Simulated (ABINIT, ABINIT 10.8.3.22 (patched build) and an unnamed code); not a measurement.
# Ca2FeH6 (Fm-3m): one GW calculation in two programs

Wanted: a cross-check of GW on Ca2FeH6 (Fm-3m) between programs and kinds of potentials.

Calculated with ABINIT 10.8.3.22 (patched build) and the unnamed code; LDA and many-body steps on it, plane waves.

This is a report of a sequence of runs, with most program output left out.

In doubt: one-shot GW on d or f shells is unsure (steps 7, 8, 9), so the values of those runs are not to be relied on.

**1. Set-up**

Symmetry: Fm-3m, No. 225, cubic system. The conventional cell has a = 6.992 Å, b = 6.992 Å, c = 6.992 Å, α = 90.00°, β = 90.00°, γ = 90.00°. Ca has 12 H at 2.48 Å nearest. Nearest to Fe lie 6 H at 1.59 Å. Nearest to H lie 1 Fe at 1.59 Å and 4 H at 2.25 Å and 4 Ca at 2.48 Å. Farther neighbours are not listed.

The cell and positions are those that the Materials Project relaxed with its own functionals (PBE, PBE+U or r2SCAN), kept fixed.

**2. Empty states on the mesh, 2×2×2 mesh, 173 bands**

This step: ABINIT 10.8.3.22 (patched build); DFT, LDA, plane waves, norm-conserving pseudopotentials.

The sums over transitions need many empty states on a uniform mesh; this step solves for them.

run.abi reads:

```
acell 3*1.0 Angstrom
rprim 
  0.000000000000 3.496077550000 3.496077550000
  3.496077550000 0.000000000000 3.496077550000
  3.496077550000 3.496077550000 0.000000000000
ntypat 3
znucl 20 26 1
natom 9
typat 1 1 2 3 3 3 3 3 3
xred 
  0.250000000000 0.250000000000 0.250000000000
  0.750000000000 0.750000000000 0.750000000000
  0.000000000000 0.000000000000 0.000000000000
  0.771967350000 0.228032650000 0.228032650000
  0.228032650000 0.771967350000 0.771967350000
  0.228032650000 0.771967350000 0.228032650000
  0.771967350000 0.228032650000 0.771967350000
  0.228032650000 0.228032650000 0.771967350000
  0.771967350000 0.771967350000 0.228032650000
pp_dirpath "pseudos"
pseudos "Ca.upf, Fe.upf, H.upf"
ecut 39
ngkpt 2 2 2
nshiftk 1
shiftk 0 0 0
kptopt 1
chksymbreak 0
iscf -2
irdden 1
istwfk *1
nband 173
nbdbuf 14
tolwfr 1e-09
nstep 60
prtvol 0
indata_prefix "in"
outdata_prefix "out"
tmpdata_prefix "tmp"
```

Command:

```console
$ abinit run.abi > log
```

This step gave:

* gap: 1.215 eV
* k of the valence top: 0.5, 0.5, 0
* k of the conduction bottom: 0.5, 0.5, 0
* least direct gap: 1.215 eV
* k points computed: 3
* lowest point of the top converged band, above the valence top: 68.3128 eV

On this mesh the gap is 1.215 eV.

The density comes from a self-consistent run that is not shown.

**3. Screening, 2×2×2 mesh, 77 bands, screening to 114.3 eV**

The RPA dielectric matrix is built and inverted for each q.

This step: RPA screening on LDA, plane waves, norm-conserving pseudopotentials.

run.abi: that of step 2 with these lines changed.

```diff
@@ -27,10 +27,11 @@
 chksymbreak 0
-iscf -2
-irdden 1
 istwfk *1
-nband 173
-nbdbuf 14
-tolwfr 1e-09
-nstep 60
-prtvol 0
+occopt 1
+irdwfk 1
+optdriver 3
+nband 77
+ecuteps 4.2
+inclvkb 2
+awtr 1
+symchi 1
 indata_prefix "in"
```

Command:

```console
$ abinit run.abi > log
```

This step gave:

```yaml
eps_infinity_with_local_fields_on_this_mesh_along_the_program_s_q_direction: 5.048
the_same_without_local_fields: 5.917
plasma_frequency: 26.03 eV
plane_waves_in_the_screening_matrix: 259
```

Local fields lower ε∞ by 15 %. On a Γ-centred mesh this coarse the value itself is usually too large, while a short band sum pulls it down.

**4. ABINIT, norm-conserving, Godby-Needs plasmon pole**

The self-energy is evaluated for the states that the input lists, and the levels follow from it, in one-shot runs by the linearised quasiparticle equation.

This step: G0W0 on LDA, plane waves, norm-conserving pseudopotentials.

run.abi: that of step 3 with these lines changed.

```diff
@@ -30,8 +30,17 @@
 irdwfk 1
-optdriver 3
+optdriver 4
 nband 77
+gwcalctyp 0
+ecutsigx 39
+symsigma 1
+nkptgw 2
+kptgw 
+  0.5000000000 0.5000000000 0.0000000000
+  0.0000000000 0.0000000000 0.0000000000
+bdgw 
+  20 23
+  19 23
 ecuteps 4.2
-inclvkb 2
-awtr 1
-symchi 1
+irdscr 1
+ppmodel 1
 indata_prefix "in"
```

Command:

```console
$ abinit run.abi > log
```

This step gave:

```yaml
g0w0_gap_on_the_points_computed: 2.329 eV
starting_gap_on_the_mesh: 1.215 eV
k_of_the_valence_top: 0.5, 0.5, 0
k_of_the_conduction_bottom: 0.5, 0.5, 0
z_at_the_valence_top: 0.72
z_at_the_conduction_bottom: 0.769
least_direct_g0w0_gap_on_the_computed_points: 2.329 eV
```

The gap on the mesh goes from 1.21 eV to 2.33 eV, a correction of +1.11 eV.

**5. Screening, 2×2×2 mesh, 77 bands, screening to 114.3 eV**

This step: RPA screening on LDA, plane waves, norm-conserving pseudopotentials.

run.abi: that of step 4 with these lines changed.

```diff
@@ -30,17 +30,14 @@
 irdwfk 1
-optdriver 4
+optdriver 3
 nband 77
-gwcalctyp 0
-ecutsigx 39
-symsigma 1
-nkptgw 2
-kptgw 
-  0.5000000000 0.5000000000 0.0000000000
-  0.0000000000 0.0000000000 0.0000000000
-bdgw 
-  20 23
-  19 23
 ecuteps 4.2
-irdscr 1
-ppmodel 1
+inclvkb 2
+awtr 1
+symchi 1
+gwcalctyp 2
+nfreqre 16
+freqremax 40 eV
+nfreqim 8
+spmeth 1
+nomegasf 120
 indata_prefix "in"
```

Command:

```console
$ abinit run.abi > log
```

Numbers from this step:

```yaml
eps_infinity_with_local_fields_on_this_mesh_along_the_program_s_q_direction: 5.103
the_same_without_local_fields: 5.992
plasma_frequency: 26.03 eV
plane_waves_in_the_screening_matrix: 259
```

**6. ABINIT, norm-conserving, contour deformation**

This step: G0W0 on LDA, plane waves, norm-conserving pseudopotentials.

run.abi: that of step 5 with these lines changed.

```diff
@@ -30,14 +30,16 @@
 irdwfk 1
-optdriver 3
+optdriver 4
 nband 77
+gwcalctyp 2
+ecutsigx 39
+symsigma 1
+nkptgw 2
+kptgw 
+  0.5000000000 0.5000000000 0.0000000000
+  0.0000000000 0.0000000000 0.0000000000
+bdgw 
+  20 23
+  19 23
 ecuteps 4.2
-inclvkb 2
-awtr 1
-symchi 1
-gwcalctyp 2
-nfreqre 16
-freqremax 40 eV
-nfreqim 8
-spmeth 1
-nomegasf 120
+irdscr 1
 indata_prefix "in"
```

Command:

```console
$ abinit run.abi > log
```

Numbers from this step:

| Quantity | Value |
| --- | --- |
| G0W0 gap on the points computed | 2.291 eV |
| starting gap on the mesh | 1.215 eV |
| k of the valence top | 0.5, 0.5, 0 |
| k of the conduction bottom | 0.5, 0.5, 0 |
| Z at the valence top | 0.668 |
| Z at the conduction bottom | 0.734 |
| least direct G0W0 gap on the computed points | 2.291 eV |

Against G0W0 in ABINIT (2×2×2 mesh, 77 bands, screening to 114.3 eV, Godby-Needs plasmon pole), the gap moves by −0.038 eV.

**7. The unnamed code, norm-conserving, Godby-Needs plasmon pole**

This step: unnamed code; G0W0 on LDA, plane waves, norm-conserving pseudopotentials.

G0W0 replaces the xc potential by the self-energy, built once from these orbitals. Only a window of levels is corrected, while the sums run over the empty bands that the input names.

input.yaml reads:

```yaml
crystal:
  lattice:
    - [0.0, 3.49607755, 3.49607755]
    - [3.49607755, 0.0, 3.49607755]
    - [3.49607755, 3.49607755, 0.0]
  atoms:
    - { symbol: Ca, position: [0.25, 0.25, 0.25] }
    - { symbol: Ca, position: [0.75, 0.75, 0.75] }
    - { symbol: Fe, position: [0.0, 0.0, 0.0] }
    - { symbol: H, position: [0.77196735, 0.22803265, 0.22803265] }
    - { symbol: H, position: [0.22803265, 0.77196735, 0.77196735] }
    - { symbol: H, position: [0.22803265, 0.77196735, 0.22803265] }
    - { symbol: H, position: [0.77196735, 0.22803265, 0.77196735] }
    - { symbol: H, position: [0.22803265, 0.22803265, 0.77196735] }
    - { symbol: H, position: [0.77196735, 0.77196735, 0.22803265] }
kpoints:
  mp_grid: { grid: [2, 2, 2] }
hamiltonian:
  xc: lda
  pseudopotentials: { kind: nc, accuracy: standard }
scf:
  occupations: { method: fixed }
gw:
  n_empty_bands: 56
  ecut_chi: 114.29
  qp_bands: [v2, c2]
  qp_kpoints: [[0.5, 0.5, 0.0], [0.0, 0.0, 0.0]]
  screening: { model: godby_needs }
  pair_densities: pseudo
  plasmon_pole_fit_frequency: 26.0313
basis:
  ecutwfc: 1061.24
```

Command:

```console
$ dft run input.yaml --threads 1 --pin off --max-ram 1382MiB --backend cpu --events-out ev --progress --plain --runs-dir out
```

Elapsed: 11 s, on 1 thread; peak memory 0.33 GiB.

Numbers from this step:

```
G0W0 gap on the points computed : 2.406 eV
starting gap on the mesh        : 1.228 eV
Z at the valence top            : 0.7196
Z at the conduction bottom      : 0.7639
k of the valence top            : 0, -0.5, -0.5
k of the conduction bottom      : 0, -0.5, -0.5
gap by the linearised equation  : 2.431 eV
```

Against G0W0 in ABINIT (2×2×2 mesh, 77 bands, screening to 114.3 eV, Godby-Needs plasmon pole), the gap moves by +0.077 eV.

**8. The unnamed code, PAW, contour deformation**

This step: G0W0 on LDA, plane waves, PAW.

input.yaml: that of step 7 with these lines changed.

```diff
@@ -19,3 +19,2 @@
   xc: lda
-  pseudopotentials: { kind: nc, accuracy: standard }
 scf:
@@ -27,6 +26,2 @@
   qp_kpoints: [[0.5, 0.5, 0.0], [0.0, 0.0, 0.0]]
-  screening: { model: godby_needs }
-  pair_densities: pseudo
-  plasmon_pole_fit_frequency: 26.0313
-basis:
-  ecutwfc: 1061.24
+  screening: { model: contour_deformation }
```

Elapsed: 4.1 s, on 1 thread; peak memory 0.3 GiB.

Numbers from this step:

| Property | Result |
| --- | --- |
| G0W0 gap on the points computed | 2.411 eV |
| starting gap on the mesh | 1.280 eV |
| Z at the valence top | 0.6710 |
| Z at the conduction bottom | 0.7296 |
| k of the valence top | 0, -0.5, -0.5 |
| k of the conduction bottom | 0, -0.5, -0.5 |
| gap by the linearised equation | 2.489 eV |

Against G0W0 in ABINIT (2×2×2 mesh, 77 bands, screening to 114.3 eV, contour deformation), the gap moves by +0.120 eV.

**9. The unnamed code, norm-conserving, contour deformation**

This step: G0W0 on LDA, plane waves, norm-conserving pseudopotentials.

input.yaml: that of step 8 with these lines changed.

```diff
@@ -19,2 +19,3 @@
   xc: lda
+  pseudopotentials: { kind: nc, accuracy: standard }
 scf:
@@ -27 +28,4 @@
   screening: { model: contour_deformation }
+  pair_densities: pseudo
+basis:
+  ecutwfc: 1061.24
```

The job ended after 10 s (1 thread; peak memory 0.33 GiB).

This step gave:

- G0W0 gap on the points computed: 2.346 eV
- starting gap on the mesh: 1.228 eV
- k of the valence top: 0, -0.5, -0.5
- k of the conduction bottom: 0, -0.5, -0.5
- gap by the linearised equation: 2.392 eV

Against G0W0 in ABINIT (2×2×2 mesh, 77 bands, screening to 114.3 eV, contour deformation), the gap moves by +0.055 eV.

**10. The runs together**

Times are wall times on the hardware named with each run, good to a factor of about two.

```
                                              run   mesh  bands  screening cutoff (eV)  DFT gap (eV)  gap on the mesh (eV)  direct (eV)  ε∞ used   time
ABINIT, norm-conserving, Godby-Needs plasmon pole  2×2×2     77                  114.3         1.215                 2.329        2.329     5.05      -
     ABINIT, norm-conserving, contour deformation  2×2×2     77                  114.3         1.215                 2.291        2.291     5.10      -
unnamed code, norm-conserving, Godby-Needs plasmon pole  2×2×2     77                 114.29         1.228                 2.406            -     5.05   11 s
                unnamed, PAW, contour deformation  2×2×2     77                 114.29         1.280                 2.411            -     5.03  4.1 s
    unnamed, norm-conserving, contour deformation  2×2×2     77                 114.29         1.228                 2.346            -     5.05   10 s
```

**11. Results**

```json
{"ABINIT, norm-conserving, Godby-Needs plasmon pole": "2.329 eV", "ABINIT, norm-conserving, contour deformation": "2.291 eV", "unnamed code, norm-conserving, Godby-Needs plasmon pole": "2.406 eV", "unnamed code, PAW, contour deformation": "2.411 eV", "unnamed code, norm-conserving, contour deformation": "2.346 eV", "known limits": "not at the basis limit; no spin polarisation; d states lean on the start; coarse k mesh"}
```

**Reading.** The unnamed code, norm-conserving, Godby-Needs plasmon pole lies +0.077 eV from ABINIT, norm-conserving, Godby-Needs plasmon pole; the starts differ by +0.013 eV and the shifts by +0.064 eV. The unnamed code solves the quasiparticle equation for its root while ABINIT linearises it; linearised, the unnamed code gives 2.431 eV, +0.102 eV from ABINIT. The unnamed code, PAW, contour deformation lies +0.120 eV from ABINIT, norm-conserving, contour deformation; the starts differ by +0.065 eV and the shifts by +0.055 eV. The unnamed code solves the quasiparticle equation for its root while ABINIT linearises it; linearised, the unnamed code gives 2.489 eV, +0.198 eV from ABINIT. The unnamed code, norm-conserving, contour deformation lies +0.055 eV from ABINIT, norm-conserving, contour deformation; the starts differ by +0.013 eV and the shifts by +0.042 eV. The unnamed code solves the quasiparticle equation for its root while ABINIT linearises it; linearised, the unnamed code gives 2.391 eV, +0.101 eV from ABINIT. Rows with PAW differ in potentials and in the treatment of core-valence exchange; only pairs with norm-conserving files and the same frequency model test the programs themselves. The unnamed code builds its density on the GW mesh itself and its time holds the whole chain; ABINIT read a density from a denser mesh. Bands and cutoff are finite, so the gap is not at the basis limit. The miss can reach some tenths of an eV and take either sign; the mesh is an error of its own. In the G0W0 runs levels were corrected at 2 k points alone, so a gap called «on the mesh» is the least over those, and an edge elsewhere would be missed. The 2×2×2 mesh is coarse for this cell (its supercell is 10 Å along the shortest edge). The RPA ε∞ on it, from the LDA start, is 5.05; such meshes misread the long-range screening, most where the gap is narrow. The runs have no spin polarisation. For a closed low-spin shell that is the natural state; where a d or f shell is open it is a constraint, and the gap is then not the crystal's own. With d states at the gap, one-shot GW leans hard on its start.

[Paths, hosts, dates, memory and timing lines, banners, echoed tables and standing remarks are left out of the program output.]

[Logs are printed without paths, hosts, clocks, repeated set-up lines and the standing remarks that a program may print on its own settings, such as how far it seeks lower states.]

[Runs of the session that timed out or met a known fault of the program may be left out.]

[Hosts, paths, dates, database ids (printed as entryN), source tags and the programs' standing remarks are cut or masked in the printed files.]

[G0W0 gaps are taken among the corrected bands and points alone; a level outside them can change the order at an edge.]

[Where the unnamed code stands beside ABINIT at settings called matched, ABINIT's density can come from a denser mesh and the files from another edition; pairs whose starting gaps differed by over 0.03 eV were left out, so agreement reads better than it is.]
